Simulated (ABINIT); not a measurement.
# A GW chain in ABINIT: SiO2 (P2_1)

Aim: the G0W0 gap of SiO2 (P2_1) on LDA, step by step.

Program: ABINIT 10.8.3. Level of theory: LDA and many-body steps on it, plane waves. Results are calculated unless marked as measured.

**1. Starting point**

The structure is monoclinic, space group P2_1 (No. 4). The conventional cell has a = 4.931 Å, b = 8.180 Å, c = 5.005 Å, α = 90.00°, β = 118.37°, γ = 90.00°. Nearest to Si lie 4 O at 1.60 to 1.61 Å. Si has 4 O at 1.60 to 1.62 Å nearest. O has 2 Si at 1.61 to 1.62 Å nearest. O has 2 Si at 1.60 Å nearest. Nearest to O lie 2 Si at 1.61 Å. O has 2 Si at 1.61 Å nearest. Farther neighbours and most contacts between anions are not listed.

The cell and positions are those that the Materials Project relaxed with its own functionals (PBE, PBE+U or r2SCAN), kept fixed.

**2. Ground state**

This step: ABINIT 10.8.3; DFT, LDA, plane waves, norm-conserving pseudopotentials.

The ground-state density comes first.

The input, run.abi:

```
acell 3*1.0 Angstrom
rprim 
  4.930783721800 0.000000000000 -0.000000000000
  0.000000000000 8.179713660000 0.000000000000
  -2.378049316600 0.000000000000 4.404031359800
ntypat 2
znucl 14 8
natom 12
typat 1 1 1 1 2 2 2 2 2 2 2 2
xred 
  0.581462140000 0.937782600000 0.349491010000
  0.745753340000 0.563659710000 0.306219100000
  0.418537860000 0.437782600000 0.650508990000
  0.254246660000 0.063659710000 0.693780900000
  0.451179880000 0.946266160000 0.590215940000
  0.650775940000 0.750688990000 0.309444700000
  0.109105450000 0.545415150000 0.534099710000
  0.677503320000 0.511286390000 0.969438490000
  0.548820120000 0.446266160000 0.409784060000
  0.349224060000 0.250688990000 0.690555300000
  0.890894550000 0.045415150000 0.465900290000
  0.322496680000 0.011286390000 0.030561510000
pp_dirpath "pseudos"
pseudos "Si.upf, O.upf"
ecut 36
ngkpt 4 2 4
nshiftk 1
shiftk 0 0 0
kptopt 1
chksymbreak 0
nband 42
occopt 1
tolvrs 1e-08
nstep 60
prtwf 0
optforces 0
optstress 0
indata_prefix "in"
outdata_prefix "out"
tmpdata_prefix "tmp"
```

Command:

```console
$ OMP_NUM_THREADS=1 mpirun -n 8 abinit run.abi > log
```

Numbers of over 12 decimals in the logs are rounded to 6 here.

The program printed:

```text
.Version 10.8.3 of ABINIT. v10.8.2 released Aug 2026.

 Symmetries : space group P2_1 (#  4); Bravais mP (primitive monocl.)
================================================================================
 Values of the parameters that define the memory need of the present run
     intxc =       0    ionmov =       0      iscf =       7    lmnmax =       6
     lnmax =       6     mgfft =      90  mpssoang =       3    mqgrid =    4175
     natom =      12  nloc_mem =       1    nspden =       1   nspinor =       1
    nsppol =       1      nsym =       2    n1xccc =    2501    ntypat =       2
    occopt =       1   xclevel =       1
-    mband =          42        mffmem =           1         mkmem =           3
       mpw =       12388          nfft =      262440          nkpt =          20
================================================================================
  Rough estimation (10% accuracy) of disk space for files :
================================================================================

--------------------------------------------------------------------------------
------------- Echo of variables that govern the present computation ------------
--------------------------------------------------------------------------------
 -outvars: echo values of preprocessed input variables --------
            acell      1.8897261259E+00  1.8897261259E+00  1.8897261259E+00 Bohr

      chksymbreak           0
             ecut      3.60000000E+01 Hartree
-          fftalg         312

              ixc       -1012
              kpt      0.00000000E+00  0.00000000E+00  0.00000000E+00
                       2.50000000E-01  0.00000000E+00  0.00000000E+00
                       5.00000000E-01  0.00000000E+00  0.00000000E+00
                       0.00000000E+00  5.00000000E-01  0.00000000E+00
                       2.50000000E-01  5.00000000E-01  0.00000000E+00
                       5.00000000E-01  5.00000000E-01  0.00000000E+00
                       0.00000000E+00  0.00000000E+00  2.50000000E-01
                       2.50000000E-01  0.00000000E+00  2.50000000E-01
                       5.00000000E-01  0.00000000E+00  2.50000000E-01
   [... 9 further rows ...]
                       2.50000000E-01  5.00000000E-01  5.00000000E-01
                       5.00000000E-01  5.00000000E-01  5.00000000E-01
         kptrlatt        4    0    0      0    2    0      0    0    4
          kptrlen      3.09148372E+01
P           mkmem           3
            natom          12
            nband          42
            ngfft          54      90      54
             nkpt          20
            nstep          60
             nsym           2
           ntypat           2
              occ      2.000000  2.000000  2.000000  2.000000  2.000000  2.000000
                       2.000000  2.000000  2.000000  2.000000  2.000000  2.000000
                       2.000000  2.000000  2.000000  2.000000  2.000000  2.000000
                       2.000000  2.000000  2.000000  2.000000  2.000000  2.000000
                       2.000000  2.000000  2.000000  2.000000  2.000000  2.000000
                       2.000000  2.000000  0.000000  0.000000  0.000000  0.000000
                       0.000000  0.000000  0.000000  0.000000  0.000000  0.000000
        optforces           0
        optstress           0
            prtwf           0
            rprim      4.9307837218E+00  0.0000000000E+00 -0.0000000000E+00
[...]
spgroup           4

           tolvrs      1.00000000E-08

             xred      5.8146214000E-01  9.3778260000E-01  3.4949101000E-01
[...]
znucl       14.00000    8.00000

================================================================================

 chkinp: Checking input parameters for consistency.

================================================================================
== DATASET  1 ==================================================================
-   mpi_nproc: 8, omp_nthreads: 1 (-1 if OMP is not activated)

--- !DatasetInfo
iteration_state: {dtset: 1, }
dimensions: {natom: 12, nkpt: 20, mband: 42, nsppol: 1, nspinor: 1, nspden: 1, mpw: 12388, }
cutoff_energies: {ecut:  36.0, pawecutdg:  -1.0, }
electrons: {nelect:   6.40000000E+01, charge:   0.00000000E+00, occopt:   1.00000000E+00, tsmear:   1.00000000E-02, }

 Real(R)+Recip(G) space primitive vectors, cartesian coordinates (Bohr,Bohr^-1):
 R(1)=  9.3178308  0.0000000  0.0000000  G(1)=  0.1073211  0.0000000  0.0579503
 R(2)=  0.0000000 15.4574186  0.0000000  G(2)=  0.0000000  0.0646939  0.0000000
 R(3)= -4.4938619  0.0000000  8.3224131  G(3)=  0.0000000  0.0000000  0.1201575
 Unit cell volume ucvol=  1.1986739E+03 bohr^3
 Angles (23,13,12)=  9.00000000E+01  1.18367761E+02  9.00000000E+01 degrees

 getcut: wavevector=  0.0000  0.0000  0.0000  ngfft=  54  90  54
         ecut(hartree)=     36.000   => boxcut(ratio)=   2.11408

--- Pseudopotential description ------------------------------------------------
- Si Generated using ONCVPSP code by D. R. Hamann
- 14.00000   4.00000  180309                  znucl, zion, pspdat
12 -1012 2 -1 1510                            pspcod,pspxc,lmax,lloc,mmax
     nproj     2     2     2
  pspatm : epsatm=    6.67003958
         --- l  ekb(1:nproj) -->
[...]
pspatm: atomic psp has been read  and splines computed
[...]
pspatm : epsatm=    6.27558587
         --- l  ekb(1:nproj) -->
[...]
2   -1.033686
 pspatm: atomic psp has been read  and splines computed

   4.92063010E+03                                ecore*ucvol(ha*bohr**3)
--------------------------------------------------------------------------------

_setup2: Arith. and geom. avg. npw (full set) are   12364.094   12364.076

================================================================================

--- !BeginCycle
iteration_state: {dtset: 1, }
solver: {iscf: 7, nstep: 60, nline: 4, wfoptalg: 0, }
tolerances: {tolvrs: 1.00E-08, }

     iter   Etot(hartree)      deltaE(h)  residm     vres2
 ETOT  1  -148.81876605633    -1.488E+02 1.176E-01 2.300E+03
 ETOT  2  -149.01121419832    -1.924E-01 1.009E-02 1.806E+03
 ETOT  3  -149.73549795231    -7.243E-01 6.049E-03 2.676E+01
 ETOT  4  -149.74061316914    -5.115E-03 6.918E-03 1.150E+00
 ETOT  5  -149.74066275245    -4.958E-05 9.611E-04 2.558E-01
 ETOT  6  -149.74068739562    -2.464E-05 2.492E-03 1.041E-01
 ETOT  7  -149.74070272809    -1.533E-05 3.084E-04 3.686E-03
 ETOT  8  -149.74070289611    -1.680E-07 4.322E-04 2.955E-04
 ETOT  9  -149.74070290717    -1.105E-08 2.657E-04 2.280E-05
 ETOT 10  -149.74070290713     3.968E-11 3.907E-04 1.317E-05
 ETOT 11  -149.74070290954    -2.416E-09 2.116E-04 9.845E-07
 ETOT 12  -149.74070290971    -1.667E-10 2.925E-04 1.511E-07
 ETOT 13  -149.74070290975    -3.755E-11 1.321E-04 7.026E-09

 At SCF step   13       vres2   =  7.03E-09 < tolvrs=  1.00E-08 =>converged.

--- !ResultsGS
iteration_state: {dtset: 1, }
comment   : Summary of ground state results
lattice_vectors:
- [  9.3178308,   0.0000000,  -0.0000000, ]
- [  0.0000000,  15.4574186,   0.0000000, ]
- [ -4.4938619,   0.0000000,   8.3224131, ]
lattice_lengths: [   9.31783,   15.45742,    9.45819, ]
lattice_angles: [ 90.000, 118.368,  90.000, ] # degrees, (23, 13, 12)
lattice_volume:   1.1986739E+03
convergence: {deltae: -3.755E-11, res2:  7.026E-09, residm:  1.321E-04, diffor:  0.000E+00, }
etotal    :  -1.49740703E+02
entropy   :   0.00000000E+00
fermie    :  -3.73904026E-02
cartesian_stress_tensor: null
pressure_GPa: null
xred      :
- [  5.8146E-01,   9.3778E-01,   3.4949E-01, Si]
- [  7.4575E-01,   5.6366E-01,   3.0622E-01, Si]
- [  4.1854E-01,   4.3778E-01,   6.5051E-01, Si]
- [  2.5425E-01,   6.3660E-02,   6.9378E-01, Si]
- [  4.5118E-01,   9.4627E-01,   5.9022E-01,  O]
- [  6.5078E-01,   7.5069E-01,   3.0944E-01,  O]
- [  1.0911E-01,   5.4542E-01,   5.3410E-01,  O]
- [  6.7750E-01,   5.1129E-01,   9.6944E-01,  O]
- [  5.4882E-01,   4.4627E-01,   4.0978E-01,  O]
- [  3.4922E-01,   2.5069E-01,   6.9056E-01,  O]
- [  8.9089E-01,   4.5415E-02,   4.6590E-01,  O]
- [  3.2250E-01,   1.1286E-02,   3.0562E-02,  O]
cartesian_forces: null
force_length_stats: {min: null, max: null, mean: null, }

 Integrated electronic density in atomic spheres:
 ------------------------------------------------
 Atom  Sphere_radius  Integrated_density
[...]
================================================================================

 ----iterations are completed or convergence reached----

 Mean square residual over all n,k,spin=   50.197E-08; max=  13.211E-05
 reduced coordinates (array xred) for   12 atoms
[...]
0.677503320000      0.511286390000      0.969438490000
       0.548820120000      0.446266160000      0.409784060000
       0.349224060000      0.250688990000      0.690555300000
       0.890894550000      0.045415150000      0.465900290000
       0.322496680000      0.011286390000      0.030561510000
 rms dE/dt=  0.0000E+00; max dE/dt=  0.0000E+00; dE/dt below (all hartree)
    1       0.000000000000      0.000000000000      0.000000000000
    2       0.000000000000      0.000000000000      0.000000000000
    3       0.000000000000      0.000000000000      0.000000000000
    4       0.000000000000      0.000000000000      0.000000000000
    5       0.000000000000      0.000000000000      0.000000000000
    6       0.000000000000      0.000000000000      0.000000000000
    7       0.000000000000      0.000000000000      0.000000000000
    8       0.000000000000      0.000000000000      0.000000000000
    9       0.000000000000      0.000000000000      0.000000000000
   10       0.000000000000      0.000000000000      0.000000000000
[...]
cartesian coordinates (angstrom) at end:
[...]
8      1.035250     4.182176     4.269438
    9      1.731627     3.650329     1.804702
   10      0.079774     2.050564     3.041227
   11      3.284874     0.371483     2.051839
   12      1.517485     0.092319     0.134594
 length scales=  1.889726125908  1.889726125908  1.889726125908 bohr
              =  1.000000000000  1.000000000000  1.000000000000 angstroms
 prteigrs : about to open file out_EIG
 Fermi (or HOMO) energy (hartree) =  -0.03739   Average Vxc (hartree)=  -0.32122
 Eigenvalues (hartree) for nkpt=  20  k points:
 kpt#   1, nband= 42, wtk=  0.03125, kpt=  0.0000  0.0000  0.0000 (reduced coord)
  -0.73872   -0.72232   -0.68514   -0.66005   -0.65909   -0.65908   -0.65799   -0.65780
  -0.39067   -0.34500   -0.27975   -0.25193   -0.24725   -0.24162   -0.24080   -0.23197
  -0.14812   -0.13727   -0.12925   -0.12484   -0.12098   -0.10673   -0.10477   -0.10274
  -0.10161   -0.10002   -0.08571   -0.06439   -0.05867   -0.05037   -0.04247   -0.03739
   0.16672    0.25305    0.27289    0.28887    0.29085    0.30920    0.32705    0.34059
   0.35138    0.36110
 prteigrs : prtvol=0 or 1, do not print more k-points.

--- !EnergyTerms
iteration_state     : {dtset: 1, }
comment             : Components of total free energy in Hartree
kinetic             :  9.79419992696049E+01
hartree             :  6.25755260332388E+01
xc                  : -3.99144209976102E+01
Ewald energy        : -7.75781674491553E+01
psp_core            :  4.10506141927164E+00
local_psp           : -1.76390992538501E+02
non_local_psp       : -2.04797086465947E+01
total_energy        : -1.49740702909746E+02
total_energy_eV     : -4.07465210362179E+03
band_energy         : -1.84379692726528E+01

== END DATASET(S) ==============================================================
================================================================================

 -outvars: echo values of variables after computation  --------
           etotal     -1.4974070291E+02
            nband          42
             nkpt          20
          spgroup           4
 [... the other variables as echoed above ...]

 Calculation completed.
```

Wall time 98 s (8 MPI ranks of Arm Neoverse V2, shared host); peak memory 1.1 GiB; 13 min of CPU time.

Numbers from this step:

```yaml
total_energy: -4074.6521 eV
gap: 5.554 eV
k_of_the_valence_top: 0, 0, 0
k_of_the_conduction_bottom: 0, 0, 0
least_direct_gap: 5.554 eV
```

The gap is direct, at Γ.

(Part 1 of 3 ends here.)

[Paths, hosts, dates, memory and timing lines, banners, echoed tables and standing remarks are left out of the program output.]

[Logs are printed without paths, hosts, clocks, repeated set-up lines and the standing remarks that a program may print on its own settings, such as how far it seeks lower states.]

[Runs of the session that timed out or met a known fault of the program may be left out.]

[Hosts, paths, dates, database ids (printed as entryN), source tags and the programs' standing remarks are cut or masked in the printed files.]

[G0W0 gaps are taken among the corrected bands and points alone; a level outside them can change the order at an edge.]

[Where the unnamed code stands beside ABINIT at settings called matched, ABINIT's density can come from a denser mesh and the files from another edition; pairs whose starting gaps differed by over 0.03 eV were left out, so agreement reads better than it is.]
